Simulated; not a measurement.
# SrAs2Pt2 (P4/nmm): ballistic conductance

Aim: how many channels does SrAs2Pt2 (P4/nmm) offer at the Fermi level along one axis?

Main program and level: unnamed code; plane-wave DFT, PBE, PAW files; ballistic transport by layer matching (Landauer), zero bias.

## Step 1: Set-up

Symmetry: P4/nmm, No. 129, tetragonal system. Conventional cell: a = 4.543 Å, b = 4.543 Å, c = 9.994 Å, α = 90.00°, β = 90.00°, γ = 90.00°. Sr has 9 As at 3.36 to 3.80 Å and 9 Pt at 3.39 to 3.66 Å nearest. Nearest to As lie 5 Pt at 2.53 to 2.61 Å and 5 Sr at 3.44 to 3.80 Å. Nearest to As lie 4 Pt at 2.56 Å and 4 As at 3.21 Å and 4 Sr at 3.36 Å. Nearest to Pt lie 4 As at 2.61 Å and 4 Pt at 3.21 Å and 4 Sr at 3.39 Å. Nearest to Pt lie 5 As at 2.53 to 2.56 Å and 5 Sr at 3.46 to 3.66 Å. Farther neighbours are not listed.

## Step 2: The bulk crystal

A single point of the primitive cell comes first: the pressure and the density of states show where the cell and the Fermi level stand.

Input file input.yaml:

```yaml
crystal:
  lattice:
    - [4.543221, 0.0, 0.0]
    - [0.0, 4.543221, 0.0]
    - [0.0, 0.0, 9.994435]
  atoms:
    - { symbol: Sr, position: [0.0, 0.5, 0.251879] }
    - { symbol: Sr, position: [0.5, 0.0, 0.748121] }
    - { symbol: As, position: [0.0, 0.5, 0.871535] }
    - { symbol: As, position: [0.5, 0.0, 0.128465] }
    - { symbol: As, position: [0.5, 0.5, 0.5] }
    - { symbol: As, position: [0.0, 0.0, 0.5] }
    - { symbol: Pt, position: [0.5, 0.5, 0.0] }
    - { symbol: Pt, position: [0.0, 0.0, 0.0] }
    - { symbol: Pt, position: [0.0, 0.5, 0.618411] }
    - { symbol: Pt, position: [0.5, 0.0, 0.381589] }
hamiltonian:
  xc: pbe
scf:
  occupations: { method: fermi_dirac, width: 0.1 }
kpoints:
  mp_grid: { grid: [9, 9, 4] }
output:
  dos: { projected: false, e_range: [-8, 6], de: 0.05 }
  forces: true
  stress: true
  write_potential: true
  write_density: true
  volumetric_format: npy
  elf: true
```

The run is started by

```bash
> dft run input.yaml --threads 2 --pin off --max-ram 4096MiB --backend cpu --events-out ev --progress --plain --runs-dir out
```

Numbers of over 12 decimals in the logs are rounded to 6 here.

Log:

```text
Engine: dft, aarch64-unknown-linux-gnu
Pseudopotentials: kind: paw
Pseudopotential: Sr, paw, valence charge 10, recommended cutoff 420 eV (normal), Sr.paw
Pseudopotential: As, paw, valence charge 15, recommended cutoff 420 eV (normal), As.paw
Pseudopotential: Pt, paw, valence charge 18, recommended cutoff 420 eV (normal), Pt.paw
Functional definition: PBE
  parameter kappa = 0.804
  parameter beta = 0.066725
  exchange = pbe_x(kappa = kappa, mu = beta*pi^2/3)
  correlation = pbe_c(beta = beta)
Crystal: 10 atoms, lattice volume = 206.294 Å³
Basis set: ecut = 420 eV, 4033 PW (Γ), exchange–correlation on 64×64×144 points (8 copies of the dense FFT grid, shifted against one another)
Bands: 92, of which v1, the nominal top of the filled ones, is band 76 counted from 1 (75 counted from 0)
Symmetry: 16 space group operations
Space group: P4/nmm (ITA 129), of the structure as read, at distance tolerance 5.9e-5 Å
k-points: 45 of 324
Non-local potential: Sr, projectors of the file, l = 0: 3, l = 1: 2, l = 2: 2
Non-local potential: As, projectors of the file, l = 0: 2, l = 1: 2, l = 2: 3, l = 3: 1
Non-local potential: Pt, projectors of the file, l = 0: 3, l = 1: 2, l = 2: 2, l = 3: 1
PAW form: soft (Blöchl's): semilocal exchange-correlation on the pseudo side does not see the compensation charge
PAW one-centre angular grid: Sr, 110 points (default); XC on 64 Gauss nodes
PAW one-centre angular grid: As, 590 points (default); XC on 64 Gauss nodes
PAW one-centre angular grid: Pt, 590 points (default); XC on 64 Gauss nodes
Initial density: superposition of atomic densities (neutral atoms: chi_scale 0, normalization atom), corrected by the library's trained network
Initial wavefunctions: pseudopotential atomic-orbital guess
Functional: x = pbe(κ = 0.804, μ = 0.219515), c = pbe(β = 0.066725)
SCF iter   1: F=—  HF=-76612.705459 eV  |F-HF|=—  |Δ(HF+E_count)|=         —  Δρ=3.92e-3  dr2=4.43e-2  ethr=1.77e-3  ⟨swp⟩=6.7  Hψ=16392  notcnv=0  defer=121
preconditioner: auto → Kerker (q_TF=auto, 2.593 Å⁻¹)  [metal: Δε(μ)=0.044 eV  Ē_g=9.919 eV  σ=0.100 eV  W_gap=0.11  n_scr=56 (ndim 8)  ℏωp=22.5 eV  f_vac=0.001  D(μ)=5.65/eV (n_scr^D=38)]
SCF iter   2: F=—  HF=-76612.711495 eV  |F-HF|=—  |Δ(HF+E_count)|=   6.04e-3  Δρ=1.89e-3  dr2=1.20e-2  ethr=2.91e-5  ⟨swp⟩=2.0  Hψ=5949  notcnv=0  defer=137
SCF iter   3: F=—  HF=-76612.710945 eV  |F-HF|=—  |Δ(HF+E_count)|=   5.50e-4  Δρ=6.56e-4  dr2=3.45e-3  ethr=7.90e-6  ⟨swp⟩=1.2  Hψ=3947  notcnv=0  defer=137
SCF iter   4: F=—  HF=-76612.710592 eV  |F-HF|=—  |Δ(HF+E_count)|=   3.53e-4  Δρ=1.98e-4  dr2=3.03e-4  ethr=2.27e-6  ⟨swp⟩=2.2  Hψ=4916  notcnv=0  defer=137
SCF iter   5: F=—  HF=-76612.710596 eV  |F-HF|=—  |Δ(HF+E_count)|=   3.75e-6  Δρ=6.68e-5  dr2=2.42e-5  ethr=1.99e-7  ⟨swp⟩=2.8  Hψ=6252  notcnv=0  defer=137
SCF iter   6: F=—  HF=-76612.710951 eV  |F-HF|=—  |Δ(HF+E_count)|=   3.55e-4  Δρ=3.17e-5  dr2=7.38e-6  ethr=1.59e-8  ⟨swp⟩=2.0  Hψ=6638  notcnv=0  defer=137
SCF iter   7: F=—  HF=-76612.710950 eV  |F-HF|=—  |Δ(HF+E_count)|=   1.06e-6  Δρ=1.22e-5  dr2=4.75e-7  ethr=4.85e-9  ⟨swp⟩=2.0  Hψ=6631  notcnv=0  defer=137
SCF iter   8: F=-76612.710950 eV  HF=-76612.710950 eV  |F-HF|=2.41e-8  |Δ(HF+E_count)|=   9.84e-9  Δρ=3.82e-6  dr2=5.40e-8  ethr=6.58e-11  ⟨swp⟩=15.2  Hψ=30852  notcnv=0
SCF 1 converged in 8 iterations: F = -76612.710950 eV  dr2 = 5.40e-8
  greatest PAW one-centre occupation: 1.000 electrons in one spin orbital (limit 2), on the Pt atom at site 9 (counted from 0), in its partial waves of l = 0
SCF converged after 8 iterations
Free energy (F): -76612.710950 eV
Harris-Foulkes:  -76612.710950 eV  (|F-HF|=2.41e-8)
Internal energy: -76612.527811 eV  (E = F + TS)
E sigma→0 (E₀):  -76612.619381 eV
Entropy (-TS):   -0.183139 eV (-18.314 meV/atom)
Fermi energy:    14.148961 eV
--- Per-component energies (eV) ---
  E_band       = -1971.722718
  E_kinetic    = 3459.597209
  E_local      = -17046.839269  (includes V_loc(G=0)·N_el)
  E_nonlocal   = -1475.730598
  E_hartree    = 7632.515962
  E_xc         = -1713.567506
  E_vxc        = -1856.619864  (∫ρ·V_xc dr)
  E_paw        = -50551.666731  (= ΣΔE_a)
  E_vpaw       = -317.146385  (= ΣTr[D̂ρ^β])
  E_aug_tail   = 0.000824  (compensation charges beyond the density's cutoff)
  E_ewald      = -16916.837702
  E_smearing   = -0.183139  (= −TS)
  E_closure    = -0.000000  (closes the sum)
  Σ components = -76612.710950   (vs F -76612.710950, Δ=0.00e0)
--- Forces (eV/Å), atoms counted from 1 ---
  atom   1  Sr     0.00000000     0.00000000    -0.05172615
  atom   2  Sr     0.00000000     0.00000000     0.05172615
  atom   3  As     0.00000000     0.00000000     0.01617718
  atom   4  As     0.00000000     0.00000000    -0.01617718
  atom   5  As     0.00000000     0.00000000     0.00000000
  atom   6  As     0.00000000     0.00000000    -0.00000000
  atom   7  Pt     0.00000000     0.00000000    -0.00000000
  atom   8  Pt     0.00000000     0.00000000     0.00000000
  atom   9  Pt     0.00000000     0.00000000     0.04767936
  atom  10  Pt     0.00000000     0.00000000    -0.04767936
  max |Σ_I F_I| component: 6.94e-18 eV/Å
--- Stress (GPa, compression-positive) ---
       -0.660326       0.000000       0.000000
        0.000000      -0.660326       0.000000
        0.000000       0.000000      -0.438440
  P = ⅓ Tr σ = -0.5864 GPa (-5.864 kbar)
--- Band table (eV; the first three rows and the last of 45) ---
  k-point 0: bands = [... 72 lower, 13.1613, 13.1613, 14.7335, 15.0451, 15.0451, 15.2618, 15.4410, 15.9133, ... 12 higher]
  k-point 1: bands = [... 72 lower, 12.9905, 13.1115, 14.4257, 15.2176, 15.3275, 15.3275, 15.5926, 15.8533, ... 12 higher]
  k-point 2: bands = [... 72 lower, 13.1115, 13.5362, 13.7439, 15.1932, 15.7734, 15.7734, 15.8072, 15.8163, ... 12 higher]
  k-point 44: bands = [... 72 lower, 12.2615, 12.4514, 13.1464, 13.1868, 13.3233, 13.3904, 16.9902, 17.0639, ... 12 higher]
```

Run time: 77 s. Hardware: 2 threads of Arm Neoverse N1, shared host; peak memory 0.87 GiB.

The column dr2 measures how far the density is from self-consistency, as an energy; F and HF (Harris–Foulkes) agree once it is small.

Numbers from this step:

```yaml
free_energy: -76612.7110 eV
energy_at_zero_smearing: -76612.6194 eV
fermi_energy: 14.15 eV
pressure: -0.5864 GPa
```

The density of states has structure finer than the step of the table below, so its rows give means over 0.5 eV, whole bins alone (the curve runs from -8 to 3.15 eV). Peaks (eV: height): -5.00: 14.6, -4.90: 13.6, -4.70: 16.6, -3.50: 21.0, -3.25: 20.9, -3.05: 21.8, -2.70: 20.3.

Cut short of the highest computed levels, where the bands run out. Density of states against energy, zero at the Fermi level; means over each step:

| energy (eV) | density of states (states/eV a cell) |
| --- | --- |
| -7.5 | 0 |
| -7.0 | 0.306 |
| -6.5 | 2.63 |
| -6.0 | 6.79 |
| -5.5 | 6.79 |
| -5.0 | 8.57 |
| -4.5 | 13.7 |
| -4.0 | 6.88 |
| -3.5 | 12.1 |
| -3.0 | 15.8 |
| -2.5 | 11.9 |
| -2.0 | 6.78 |
| -1.5 | 4.83 |
| -1.0 | 5.91 |
| -0.5 | 5.97 |
| 0.0 | 5.73 |
| 0.5 | 2.77 |
| 1.0 | 3.72 |
| 1.5 | 2.86 |
| 2.0 | 4.56 |
| 2.5 | 4.83 |

ELF in the ac plane at fractional y = 0.000, with atoms of Sr and As and Pt within 0.2 Å of it. It is the smooth field of the valence electrons, not physical close to the nuclei.

Ten even steps from '_' (0.03) to '@' (0.84), each cell a mean:
```
####++--::::....::::::==**##
**++==--::..______..----==++
==----::..__________..------
----::__..==####**--__..::--
....__..**@@@@%%@@@@==____..
______--%%@@==..##@@##______
______::%%@@**==%%@@**______
::..____==%%@@@@@@##::__..::
**++--..__::==++--..__..==**
####**--..__________::++**##
++****++--::::::::::==****++
::--****==----------++**++::
::==##**==--======--==##**--
######++--++####**==--**####
####++--==**######++--==**##
====------**######++----====
....::----==++++==------::..
____..----==========--::..__
____..==++**####****++--..__
::::--++****++==**##**==::::
------++##++::::--****==----
====--==****--::==****----==
##**==--++****++****==--++##
####**----==========--==**##
```
Columns run along a (4.5 Å), rows up along c (10.0 Å). Atoms in or near the plane, at fractional coordinates: Sr at (0.50, 0.75), As at (0.50, 0.13), As at (0.00, 0.50), Pt at (0.00, 0.00), Pt at (0.50, 0.38).

Electrostatic potential energy in the ac plane at fractional y = 0.000, with atoms of Sr and As and Pt within 0.2 Å of it. With pseudopotentials it is smooth inside the atoms' cores, unlike the true potential.

Ten even steps from '0' (-71 eV) to '9' (17 eV), each cell a mean:
```
02589999999731
46899999999975
99999999999999
99999877889999
99998521378999
99997200048999
99997300058999
99998744579999
99999988899999
88999999999988
88799999999878
99789999999889
99789876789889
77898521368987
99997200148999
99997411258999
99999765689999
99999998999999
99999888899999
99998789879999
99998899978999
78998799878987
23699877789853
01489999999730
```
Columns run along a (4.5 Å; values clipped at the 3rd and 97th percentile), rows up along c (10.0 Å). Atoms in or near the plane, at fractional coordinates: Sr at (0.50, 0.75), As at (0.50, 0.13), As at (0.00, 0.50), Pt at (0.00, 0.00), Pt at (0.50, 0.38).

Valence density in the ac plane at fractional y = 0.000, with atoms of Sr and As and Pt within 0.2 Å of it. It is the smooth field of the valence electrons, not physical close to the nuclei.

Ten steps, logarithmic in the rise over the least value, from '0' (0 e/Å³) to '9' (26 e/Å³), each cell a mean:
```
77521000001367
54310000000235
21100000000012
00000122210000
00002344431000
00013444542000
00002454542000
00001344321000
10000111100000
22100000000112
65210000000136
98421111111269
87322244322258
43223567642223
11123678752111
00013577642100
00001345421000
00001122210000
00001223211000
00011367531000
11112599842111
33212478632123
66422234322256
87521111111367
```
Columns run along a (4.5 Å), rows up along c (10.0 Å). Atoms in or near the plane, at fractional coordinates: Sr at (0.50, 0.75), As at (0.50, 0.13), As at (0.00, 0.50), Pt at (0.00, 0.00), Pt at (0.50, 0.38).

The pressure of -0.59 GPa shows that this functional would shrink the cell, by an amount that the stiffness sets; the lattice is kept as given.

(Part 1 of 2 ends here.)

[Logs are printed without paths, hosts, clocks, repeated set-up lines and the standing remarks that a program may print on its own settings, such as how far it seeks lower states.]

[Hosts, paths, dates, database ids (printed as entryN), source tags and the programs' standing remarks are cut or masked in the printed files.]
